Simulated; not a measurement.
# The Ewald term of face-centred cubic lead: energy and pressure from the ion-sphere model

## Problem

A plane-wave calculation of lead prints an Ewald energy among the parts of its total energy. It is large, it changes with the choice of pseudopotential, and no experiment measures it. An independent estimate is still useful, because it shows whether the code has been given the right ionic charge and volume.

The crystal is face-centred cubic with one atom in the primitive cell. Its volume was computed by relaxation with the PBE functional, and the starting structure of the run came from the Crystallography Open Database. The pseudo-ion carries the charge of all electrons treated as valence, which here include the filled 5d shell.

| quantity | symbol | value | unit | origin |
| --- | --- | --- | --- | --- |
| volume an atom | $V_a$ | 32.017 | Å³ | computed [1] |
| valence charge of the Pb pseudo-ion | $Z$ | 14 | e | property of the data set used in the run |

[1] Computed: unnamed code, plane-wave PAW DFT, PBE; relaxation of a reference phase for chemical potentials.

Constants: $e^2/4\pi\varepsilon_0$ = 14.4 eV Å; 160.22 GPa per eV/Å³.

The runs behind the computed values (settings):

| task | program | k mesh | cutoff | occupations | volume an atom (Å³) |
| --- | --- | --- | --- | --- | --- |
| relaxation | unnamed code | 13×13×13 | 420 eV | fermi-dirac 0.05 eV | 32.017 |

1. Derive the electrostatic energy per atom of point ions in a uniform compensating background, with the atomic cell replaced by a sphere of equal volume.
2. Evaluate it for lead, and find the pressure this term exerts.
3. Decide on which side of the exact lattice sum the estimate must lie, and compare the two.
4. Explain why the crystal can be in equilibrium in spite of this pressure.

## Solution

### From the lattice to one neutral sphere

In a periodic crystal the ion-ion, ion-electron and electron-electron energies each diverge at zero wave vector, $G=0$. The divergences cancel in the neutral whole, so the code drops these terms from each part. For the ions, this is the same as placing the point charges $Ze$ in a uniform background of opposite charge.

The one approximation is to replace the Wigner-Seitz cell by a sphere of the same volume,

$$\frac{4\pi}{3}r_s^3=V_a .$$

The sphere holds one ion and a background charge $-Ze$. By Gauss's law it has no field outside, so separate spheres do not interact, and the energy per atom is that of a single sphere.

The background density is $-3Ze/(4\pi r_s^3)$. Integrating its Coulomb energy with the central ion gives

$$E_1=-\frac{3}{2}\,\frac{Z^2e^2}{4\pi\varepsilon_0 r_s}.$$

Building up the background shell by shell gives its self-energy,

$$E_2=+\frac{3}{5}\,\frac{Z^2e^2}{4\pi\varepsilon_0 r_s},$$

and the sum is

$$E=-\frac{9}{10}\,\frac{Z^2e^2}{4\pi\varepsilon_0 r_s}.$$

### Energy per atom

The radius of the sphere is

$$r_s=\left(\frac{3\times 32.017\ \text{Å}^3}{4\pi}\right)^{1/3}=1.9698\ \text{Å}.$$

The attraction of the ion to its background is

$$E_1=-1.5\times\frac{14^2\times 14.400\ \text{eV Å}}{1.9698\ \text{Å}}=-2149.3\ \text{eV},$$

and the self-energy of the background is

$$E_2=0.6\times\frac{14^2\times 14.400\ \text{eV Å}}{1.9698\ \text{Å}}=859.70\ \text{eV}.$$

Together they give

$$E=-2149.3\ \text{eV}+859.70\ \text{eV}=-1289.6\ \text{eV}.$$

### Pressure

At fixed $Z$ the energy varies as $1/r_s$, that is, as $V_a^{-1/3}$. Hence

$$P=-\frac{dE}{dV_a}=\frac{E}{3V_a}.$$

With 1 eV/Å³ = 160.22 GPa,

$$P=\frac{-1289.6\ \text{eV}}{3\times 32.017\ \text{Å}^3}\times 160.22\ \frac{\text{GPa}}{\text{eV/Å}^3}=-2151\ \text{GPa}.$$

The negative sign means that this term pulls the crystal together.

### Why the exact sum lies higher

Spheres of radius $r_s$ cannot fill space: in the crystal they overlap between neighbours and leave gaps elsewhere. The sign of the resulting error can be found by first spreading each ion into a uniform ball of charge $Ze$ and radius $r_s$. The balls and the background together have a field energy $W$ per atom, which cannot be negative.

Returning to point ions changes the energy in three ways, the first two given in units of $Z^2e^2/(4\pi\varepsilon_0 r_s)$:

- The self-energy of the ball is removed, which contributes $-3/5$.
- The potential of the background is lower at the centre of a ball than on average over it. With the mean square radius $3r_s^2/5$ and the background density above, Poisson's equation gives $-3/10$.
- Point ions repel each other at least as strongly as overlapping balls do, which adds an energy $\Delta W\ge 0$.

The exact energy is therefore

$$E_\text{exact}=-\frac{9}{10}\,\frac{Z^2e^2}{4\pi\varepsilon_0 r_s}+W+\Delta W .$$

The ion-sphere value is a lower bound, known as the Lieb-Narnhofer bound.

| quantity | this estimate | held against | unit | estimate less reference |
| --- | --- | --- | --- | --- |
| electrostatic energy an atom, against the Ewald sum of the run | −1289.6 | −1283.6 (a) | eV | −6.0 (−0.5 %) |

(a) Full calculation, as in [1].

The estimate is too negative by 6.0 eV, on the side the bound requires. The miss is small because the face-centred cubic cell is nearly spherical, so the overlaps and gaps carry little charge.

The reference is the lattice sum for the same charges at the same volume. The density functional enters both values only through that volume, so the comparison tests the replacement of the cell by a sphere and not the quality of PBE for lead.

### What balances the pressure

Suppose that all valence electrons were held tightly around their ions. The crystal would then consist of compact neutral atoms without electrostatic interaction, and its total electrostatic energy would not depend on volume. The Hartree and ion-electron terms would have to supply a pressure equal and opposite to that of the Ewald term.

Lead is not far from this limit, since ten of its fourteen valence electrons are in the compact 5d shell. Most of the pull is therefore cancelled within the electrostatic energy. The kinetic and exchange-correlation energies of the electrons balance the rest, and at the equilibrium volume the total pressure is zero.

The Ewald term thus has no physical meaning alone. If the 5d electrons were placed in the core, $Z$ would fall from 14 to 4 and the term would shrink about twelvefold, although the metal would be the same.

## Use of the number, and the error it can bear

The estimate serves as a check on the output of a plane-wave code. A wrong valence charge, a confusion of hartree with electronvolt, or an energy per cell read as one per atom changes the result by a large factor in most cases, so an error of one per cent does no harm. The volume must be that of the run being checked: a volume wrong by three per cent shifts $E$ by about one per cent, more than the model itself misses.

The estimate cannot replace the lattice sum in a total energy. The energy differences between crystal structures of a metal are far smaller than the 6.0 eV per atom missed here, and the ion-sphere energy, which depends on volume alone, does not distinguish them at all. An equation of state is no more tolerant. The exact sum also varies as $V_a^{-1/3}$ for a fixed lattice shape, so the pressure has the same relative error as the energy. That amounts to roughly 10 GPa, enough to spoil the predicted equilibrium volume of a metal as soft as lead.

Cost of the run (cell relaxation, PBE, Pb, 1 atom, k-mesh 13×13×13, cutoff 420 eV): 4.8 s of wall time on 4 threads of Arm Neoverse V2, shared host.
